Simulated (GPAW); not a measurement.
# Near-edge structure at the Si K edge of Si on a C site in Ta2C, part 3 of 3

What would an atomic-resolution core-loss or X-ray measurement see at and around this defect? System: Si on a C site in Ta2C.

GPAW 26.7.0; X-ray absorption from dipole matrix elements to empty bands, plane-wave PAW LDA.

So far. Step 5 (Spectrum with XCH, Si atom 17): Main maxima below 24 eV (height): 2.4 eV (0.98), 6.2 eV (0.85), 9.1 eV (1.11) and 13.1 eV (1.61). A K edge sees empty p states on the absorber. Step 5 (Spectrum with XCH, Si atom 17): The total-energy difference is 1841.49 eV. One term is added: -14.86 eV, since the hole is spin-paired here and a spin-polarised one costs that much less in the free atom (computed apart). The photon energy is then 1826.63 eV. The tabulated edge of the element is 1839 eV.

**7. Spectrum with XCH, C atom 20**

The holes are 7.3 Å apart. The excited electron is kept in the cell, where it fills the lowest empty states and screens the hole. After the field has converged, empty bands are computed with the density fixed and the dipole matrix elements are summed.

The absorber has 2 Ta at 2.16 Å, 2 Ta at 2.18 Å and 2 Ta at 2.19 Å (octahedral; 3.1 Å from the defect atom).

Contents of xas.py:

```python
import numpy as np
from ase import Atoms
from ase.parallel import parprint, paropen
from gpaw import GPAW, PW, FermiDirac, Mixer, MixerDif, setup_paths
from gpaw.test import gen
setup_paths.insert(0, '.')
gen('C', name='fch1s', xcname='LDA', corehole=(1, 0, 1), write_xml=True)
from gpaw.mpi import world
world.barrier()

atoms = Atoms('Ta16SiC7',
    cell=[[-4.65885, 2.6897883, 4.9464],
     [4.65885, -2.6897883, 4.9464],
     [3.1059, 5.3795766, -4.9464]],
    scaled_positions=[[0.4185817, 0.5813752, 0.2480095],
     [0.9078389, 0.0897283, 0.2692893],
     [0.2884162, 0.9584887, 0.4947699],
     [0.7936463, 0.4637185, 0.5052302],
     [0.6385496, 0.8204392, 0.730711],
     [0.1705722, 0.3333657, 0.7519904],
     [0.0454703, 0.6875451, 0],
     [0.5425328, 0.2084513, 0],
     [0.3614504, 0.1795608, 0.269289],
     [0.8294278, 0.6666343, 0.2480096],
     [0.2063537, 0.5362815, 0.4947698],
     [0.7115838, 0.0415113, 0.5052301],
     [0.5814183, 0.4186248, 0.7519905],
     [0.0921611, 0.9102717, 0.7307107],
     [0.9545297, 0.3124549, 0],
     [0.4574672, 0.7915487, 0],
     [0, 0, 0],
     [0.5, 0.5, 0],
     [0.8731989, 0.3765747, 0.2511318],
     [0.3779328, 0.874557, 0.2511318],
     [0.2505008, 0.2505008, 0.5010008],
     [0.7494992, 0.7494992, 0.4989992],
     [0.6220672, 0.125443, 0.7488682],
     [0.1268011, 0.6234253, 0.7488682]],
    pbc=True)
atoms.calc = calc = GPAW(legacy_gpaw=True, mode=PW(400, force_complex_dtype=True), xc='LDA', setups={19: 'fch1s'},
    kpts={'size': (3, 3, 3), 'gamma': True}, occupations=FermiDirac(0.1),
    charge=-1, mixer=Mixer(0.1, 5, 50), maxiter=150,
    convergence={'density': 0.0001, 'eigenstates': 1e-6}, txt='scf.txt')
energy = atoms.get_potential_energy() + calc.get_reference_energy()
ef = calc.get_fermi_level()
out = dict(energy=energy, fermi=ef, forces=atoms.get_forces().tolist())
parprint(f'all-electron energy {energy:.4f} eV, Fermi level {ef:.4f} eV')
ev = np.array([[calc.get_eigenvalues(k, s) for k in range(len(calc.get_ibz_k_points()))] for s in range(calc.get_number_of_spins())])
out['homo'], out['lumo'], out['counts'] = ev[ev < ef].max(), ev[ev > ef].min(), sorted(set((ev < ef).sum((0, 2)).tolist()))
out['filled'] = (ev[:, 0] < ef).sum(1).tolist()

from ase.units import Ha
from gpaw.xas import dipole_matrix_elements
nb = int(calc.get_number_of_electrons() / 2) + 235
top, nb = nb, nb + 8 + nb // 12
nscf = calc.fixed_density(kpts={'size': (4, 4, 4), 'gamma': True}, nbands=nb,
    convergence={'bands': top, 'eigenstates': 5e-3}, maxiter=60, txt='nscf.txt')
cell = atoms.cell.array
ops = [cell.T @ U.T @ np.linalg.inv(cell.T) for U in nscf.wfs.kd.symmetry.op_scc]
E = np.arange(-6, 28, 0.1)
fwhm = np.interp(E, [4, 25], [0.9, 3.5])
Y, X, zero, highest = 0, 0, 1e9, 1e9
for spin in range(nscf.get_number_of_spins()):
    wfs = nscf.wfs
    mine = wfs.bd.get_slice()  # this rank's bands
    A = dipole_matrix_elements(wfs.setups[19])
    eps = np.zeros((wfs.kd.nibzkpts, nb))
    d = np.zeros((3, A.shape[1], wfs.kd.nibzkpts, nb), complex)
    for kpt in wfs.kpt_u:
        if kpt.s == spin and 19 in kpt.P_ani:
            eps[kpt.k, mine] = kpt.eps_n * Ha
            d[:, :, kpt.k, mine] = (kpt.weight * wfs.nspins / 2) ** 0.5 * np.inner(A, kpt.P_ani[19])
    world.sum(eps)
    world.sum(d)
    T = np.einsum('amkn,bmkn->abkn', d, d.conj()).real
    T = sum(np.einsum('ai,ijkn,bj->abkn', R, T, R) for R in ops) / len(ops)
    empty = eps > ef
    zero, highest = min(zero, eps[empty].min()), min(highest, eps[:, top - 1].min())
    lines = [(eps, T, empty)] if spin == 0 else lines + [(eps, T, empty)]
for eps, T, empty in lines:
    f = np.einsum('aakn->akn', T).reshape(3, -1)
    x = eps.ravel() - zero
    w = np.interp(x, E, fwhm) / 2.35482
    g = np.exp(-0.5 * ((E[:, None] - x) / w) ** 2) / (w * (2 * np.pi) ** 0.5)
    Y = Y + (f * empty.ravel()) @ g.T
    X = X + (f * ~empty.ravel()) @ g.T
out.update(E=E.round(2).tolist(), xas=Y.tolist(), xes=X.tolist(), zero=zero, valid=highest - zero, nk=len(eps), nb=nb)
for i in range(0, len(E), 10):
    parprint(f'{E[i]:7.2f}', *(f'{v:10.3e}' for v in Y[:, i]))
import json
with paropen('out.json', 'w') as f:
    json.dump(out, f)
```

Started as:

```
OMP_NUM_THREADS=1 mpirun -n 4 gpaw python xas.py
```

Numbers of over 12 decimals in the logs are rounded to 6 here.

Output:

```text
Input parameters:
  charge: -1
  convergence: {density: 0.0001,
                eigenstates: 1e-06}
  kpts: {gamma: True,
         size: (3, 3, 3)}
  maxiter: 150
  mixer: {backend: pulay,
          beta: 0.1,
          method: separate,
          nmaxold: 5,
          weight: 50}
  mode: {ecut: 400.0,
         force_complex_dtype: True,
         name: pw}
  occupations: {fixmagmom: False,
[...]
*p    :     0.211676
*d    :     0.000000
--------------------------------

Diagonalizing with gridspacing h=0.050

state   all-electron     PAW
-------------------------------
2s:      -1.088966    -1.089850
2p:      -0.788324    -0.789871
*d:                   -0.068511
*f:                   -0.014334
-------------------------------
all-electron energy -6797724.4082 eV, Fermi level 12.3789 eV
[...]
26.00  1.237e-04  1.237e-04  1.435e-04
  27.00  1.310e-04  1.291e-04  1.298e-04
[key lines of the parts left out:]
Converged after 18 iterations.
Dipole moment: (-0.101360, -0.045752, -0.011292) |e|*Ang
Free energy:   -278.574754
Fermi level: 12.37892
```

Elapsed: 7.3 min, on 4 MPI ranks of Intel Xeon 6975P-C (Granite Rapids), shared host; peak memory 1.1 GiB.

The C K spectrum, C atom 20, excited-electron core hole (neutral cell) (energy from the lowest empty level; intensity scaled to a mean of 1 over the first 20 eV):

```csv
E (eV),isotropic,ε ∥ x,ε ∥ y,ε ∥ z
-2.00,0.00,0.00,0.00,0.00
-1.25,0.00,0.00,0.00,0.00
-0.50,0.04,0.04,0.03,0.04
0.25,0.36,0.40,0.33,0.34
1.00,0.81,0.96,0.81,0.65
1.75,1.62,1.72,1.65,1.49
2.50,1.90,1.80,1.98,1.93
3.25,1.54,1.25,1.55,1.82
4.00,1.35,1.14,1.23,1.68
4.75,1.40,1.10,1.20,1.90
5.50,1.32,1.22,1.43,1.32
6.25,1.61,1.86,1.96,1.01
7.00,1.50,1.87,1.74,0.88
7.75,1.26,1.51,1.31,0.95
8.50,1.04,1.00,0.93,1.19
9.25,0.82,0.65,0.63,1.19
10.00,0.75,0.63,0.54,1.10
10.75,0.85,0.79,0.62,1.13
11.50,0.95,0.94,0.76,1.14
12.25,0.99,1.05,0.88,1.03
13.00,0.94,1.07,0.95,0.81
13.75,0.85,0.99,0.97,0.60
14.50,0.79,0.91,0.94,0.51
15.25,0.73,0.82,0.85,0.52
16.00,0.67,0.70,0.73,0.57
16.75,0.61,0.60,0.64,0.60
17.50,0.57,0.53,0.59,0.59
18.25,0.53,0.47,0.55,0.57
19.00,0.49,0.43,0.52,0.53
19.75,0.46,0.40,0.49,0.49
20.50,0.45,0.39,0.47,0.48
21.25,0.46,0.40,0.47,0.52
22.00,0.49,0.42,0.46,0.58
22.75,0.51,0.44,0.46,0.62
23.50,0.52,0.45,0.46,0.64
24.25,0.52,0.47,0.47,0.63
25.00,0.52,0.47,0.48,0.61
25.75,0.52,0.48,0.49,0.58
26.50,0.51,0.50,0.50,0.54
27.25,0.51,0.53,0.52,0.50
```

Main maxima below 24 eV (height): 2.4 eV (1.91), 4.5 eV (1.44), 6.5 eV (1.64) and 12.3 eV (0.99). A K edge sees empty p states; the first features are C p mixed into the empty d states of the Ta neighbours, and the broad ones above probably into the cations' higher empty bands.

The total-energy difference is 286.23 eV. One term is added: -6.67 eV, since the hole is spin-paired here and a spin-polarised one costs that much less in the free atom (computed apart). The photon energy is then 279.56 eV. The functional leaves an error in such absolute values: in the free atom LDA prices this hole 2.9 eV below PBE (computed apart), and PBE is itself good to a few eV.

**8. Spectrum with XCH, C atom 21**

The holes are 7.3 Å apart. The excited electron is kept in the cell, where it fills the lowest empty states and screens the hole. After the field has converged, empty bands are computed with the density fixed and the dipole matrix elements are summed.

The absorber has 2 Ta at 2.16 Å, 2 Ta at 2.17 Å and 2 Ta at 2.20 Å (octahedral; 3.1 Å from the defect atom).

xas.py: that of step 7 with these lines changed.

```diff
@@ -39,3 +39,3 @@
     pbc=True)
-atoms.calc = calc = GPAW(legacy_gpaw=True, mode=PW(400, force_complex_dtype=True), xc='LDA', setups={19: 'fch1s'},
+atoms.calc = calc = GPAW(legacy_gpaw=True, mode=PW(400, force_complex_dtype=True), xc='LDA', setups={20: 'fch1s'},
     kpts={'size': (3, 3, 3), 'gamma': True}, occupations=FermiDirac(0.1),
@@ -65,3 +65,3 @@
     mine = wfs.bd.get_slice()  # this rank's bands
-    A = dipole_matrix_elements(wfs.setups[19])
+    A = dipole_matrix_elements(wfs.setups[20])
     eps = np.zeros((wfs.kd.nibzkpts, nb))
@@ -69,5 +69,5 @@
     for kpt in wfs.kpt_u:
-        if kpt.s == spin and 19 in kpt.P_ani:
+        if kpt.s == spin and 20 in kpt.P_ani:
             eps[kpt.k, mine] = kpt.eps_n * Ha
-            d[:, :, kpt.k, mine] = (kpt.weight * wfs.nspins / 2) ** 0.5 * np.inner(A, kpt.P_ani[19])
+            d[:, :, kpt.k, mine] = (kpt.weight * wfs.nspins / 2) ** 0.5 * np.inner(A, kpt.P_ani[20])
     world.sum(eps)
```

Output:

```text
Input parameters:
  charge: -1
  convergence: {density: 0.0001,
                eigenstates: 1e-06}
  kpts: {gamma: True,
         size: (3, 3, 3)}
  maxiter: 150
  mixer: {backend: pulay,
          beta: 0.1,
          method: separate,
          nmaxold: 5,
          weight: 50}
  mode: {ecut: 400.0,
         force_complex_dtype: True,
         name: pw}
  occupations: {fixmagmom: False,
[...]
*p    :     0.211676
*d    :     0.000000
--------------------------------

Diagonalizing with gridspacing h=0.050

state   all-electron     PAW
-------------------------------
2s:      -1.088966    -1.089850
2p:      -0.788324    -0.789871
*d:                   -0.068511
*f:                   -0.014334
-------------------------------
all-electron energy -6797724.4194 eV, Fermi level 12.3783 eV
[...]
26.00  1.237e-04  1.254e-04  1.435e-04
  27.00  1.296e-04  1.294e-04  1.310e-04
[key lines of the parts left out:]
Converged after 16 iterations.
Dipole moment: (0.022818, -0.004130, -0.276241) |e|*Ang
Free energy:   -278.585585
Fermi level: 12.37825
```

It took 7.2 min on 4 MPI ranks; peak memory 1.1 GiB; 29 min of CPU time.

The C K spectrum, C atom 21, excited-electron core hole (neutral cell) (energy from the lowest empty level; intensity scaled to a mean of 1 over the first 20 eV):

```csv
E (eV),isotropic,ε ∥ x,ε ∥ y,ε ∥ z
-2.0,0.00,0.00,0.00,0.00
-1.5,0.00,0.00,0.00,0.00
-1.0,0.00,0.00,0.00,0.00
-0.5,0.03,0.03,0.04,0.02
0.0,0.19,0.21,0.20,0.16
0.5,0.47,0.49,0.43,0.48
1.0,0.80,0.83,0.73,0.84
1.5,1.35,1.42,1.32,1.31
2.0,1.82,1.86,1.89,1.69
2.5,1.84,1.76,1.93,1.82
3.0,1.60,1.42,1.69,1.70
3.5,1.44,1.23,1.47,1.62
4.0,1.50,1.30,1.38,1.82
4.5,1.50,1.22,1.31,1.96
5.0,1.32,1.14,1.15,1.68
5.5,1.30,1.36,1.25,1.30
6.0,1.45,1.71,1.59,1.04
6.5,1.57,1.97,1.82,0.91
7.0,1.54,1.95,1.81,0.87
7.5,1.41,1.71,1.64,0.88
8.0,1.21,1.30,1.35,0.99
8.5,1.03,0.89,1.00,1.21
9.0,0.93,0.64,0.73,1.41
9.5,0.85,0.55,0.59,1.41
10.0,0.79,0.55,0.57,1.26
10.5,0.79,0.62,0.62,1.14
11.0,0.84,0.75,0.70,1.07
11.5,0.90,0.90,0.77,1.04
12.0,0.96,1.03,0.83,1.00
12.5,0.96,1.10,0.87,0.92
13.0,0.91,1.09,0.88,0.76
13.5,0.84,1.04,0.88,0.59
14.0,0.78,0.97,0.88,0.48
14.5,0.75,0.91,0.87,0.46
15.0,0.73,0.84,0.84,0.51
15.5,0.72,0.77,0.79,0.58
16.0,0.69,0.70,0.73,0.63
16.5,0.65,0.63,0.67,0.64
17.0,0.61,0.58,0.63,0.63
17.5,0.58,0.54,0.61,0.60
18.0,0.56,0.50,0.59,0.57
18.5,0.53,0.48,0.57,0.55
19.0,0.51,0.46,0.56,0.52
19.5,0.49,0.45,0.54,0.50
20.0,0.48,0.44,0.52,0.48
20.5,0.48,0.44,0.51,0.49
21.0,0.48,0.43,0.50,0.51
21.5,0.49,0.43,0.48,0.55
22.0,0.49,0.42,0.47,0.58
22.5,0.49,0.42,0.46,0.61
23.0,0.50,0.42,0.45,0.62
23.5,0.50,0.43,0.45,0.62
24.0,0.50,0.44,0.46,0.61
24.5,0.51,0.45,0.47,0.60
25.0,0.51,0.47,0.48,0.59
25.5,0.52,0.48,0.49,0.58
26.0,0.52,0.49,0.50,0.57
26.5,0.52,0.50,0.50,0.55
27.0,0.51,0.51,0.51,0.52
27.5,0.51,0.53,0.52,0.49
```

Main maxima below 24 eV (height): 2.3 eV (1.88), 4.3 eV (1.53), 6.7 eV (1.57) and 12.3 eV (0.97). 

The total-energy difference is 286.22 eV. With the free-atom term of -6.67 eV for this edge, the photon energy is 279.55 eV.

**9. Site by site**

```csv
atom,surroundings,onset shift (eV),energy of the highest intensity below 16 eV
20,"2 Ta at 2.16 Å, 2 Ta at 2.18 Å and 2 Ta at 2.19 Å (octahedral; 3.1 Å from the defect atom)",+0.00,2.4
21,"2 Ta at 2.16 Å, 2 Ta at 2.17 Å and 2 Ta at 2.20 Å (octahedral; 3.1 Å from the defect atom)",-0.01,2.3
```

On one energy scale, from the first site's zero:

```csv
E (eV),atom 20,atom 21
-2.0,0.00,0.00
-1.0,0.00,0.00
0.0,0.22,0.20
1.0,0.81,0.81
2.0,1.82,1.82
3.0,1.70,1.60
4.0,1.35,1.50
5.0,1.33,1.32
6.0,1.52,1.45
7.0,1.50,1.54
8.0,1.19,1.21
9.0,0.88,0.93
10.0,0.75,0.79
11.0,0.88,0.84
12.0,0.98,0.96
13.0,0.94,0.91
14.0,0.83,0.78
15.0,0.75,0.73
16.0,0.67,0.69
17.0,0.60,0.61
18.0,0.54,0.56
19.0,0.49,0.51
20.0,0.45,0.48
21.0,0.46,0.48
22.0,0.49,0.49
23.0,0.51,0.50
24.0,0.52,0.50
25.0,0.52,0.51
26.0,0.51,0.52
27.0,0.51,0.51
```

**10. What came out**

```yaml
absorber_and_edge: Si K, atom 17 of the ground-state input (counted from 1)
surroundings: 2 Ta at 2.33 Å and 4 Ta at 2.36 Å (octahedral; the defect atom itself)
highest_intensity_below_16_ev: 13.1 eV above the zero, height 1.61
photon_energy_of_the_zero_with_the_added_terms: 1826.6 eV (raw 1841.5 eV; LDA puts this hole about 8 eV below PBE, itself good to a few eV)
```

In words: The Si K edge of atom 17, with 2 Ta at 2.33 Å and 4 Ta at 2.36 Å (octahedral; the defect atom itself), has its highest intensity of the first 16 eV at 13.1 eV above the zero, near 1840 eV in photon energy (LDA puts this hole about 8 eV below PBE, itself good to a few eV), 1.6 times the mean level of the first 20 eV (Gaussian full width 0.9 eV up to 4 eV, rising linearly to 3.5 eV at 25 eV). The C K spectra of the 2 sites differ in shape by up to 4 % r.m.s. after the best shift, and their zeros spread over 0.01 eV. At the Si K edge of atom 17 polarisation matters most near 11.8 eV, where the curves differ by 1.1 on this scale. In so small a cell the defects form an ordered array, and no site is far from one. The mesh is coarse (0.25 Å⁻¹ between points), so small maxima may be mesh ripples. Lifetime broadening is put in by hand, and intensities beyond about 20 eV depend on it and on the partial waves; weight that the partial waves miss at high energy is lost.

[Banner, clock and machine lines of the logs are left out without a mark of their own.]

[Logs are printed without paths, hosts, clocks, repeated set-up lines and the standing remarks that a program may print on its own settings, such as how far it seeks lower states.]

[Hosts, paths, dates, database ids (printed as entryN), source tags and the programs' standing remarks are cut or masked in the printed files.]

[Lists of maxima count a maximum above −3 eV only where it reaches 4 % of the highest in the window and stands out from its surroundings by 2 % of it (1.5 % where it reaches 55 %); shoulders and weaker maxima are passed over, and of the rest the first, up to two pre-edge ones and the few strongest are named.]
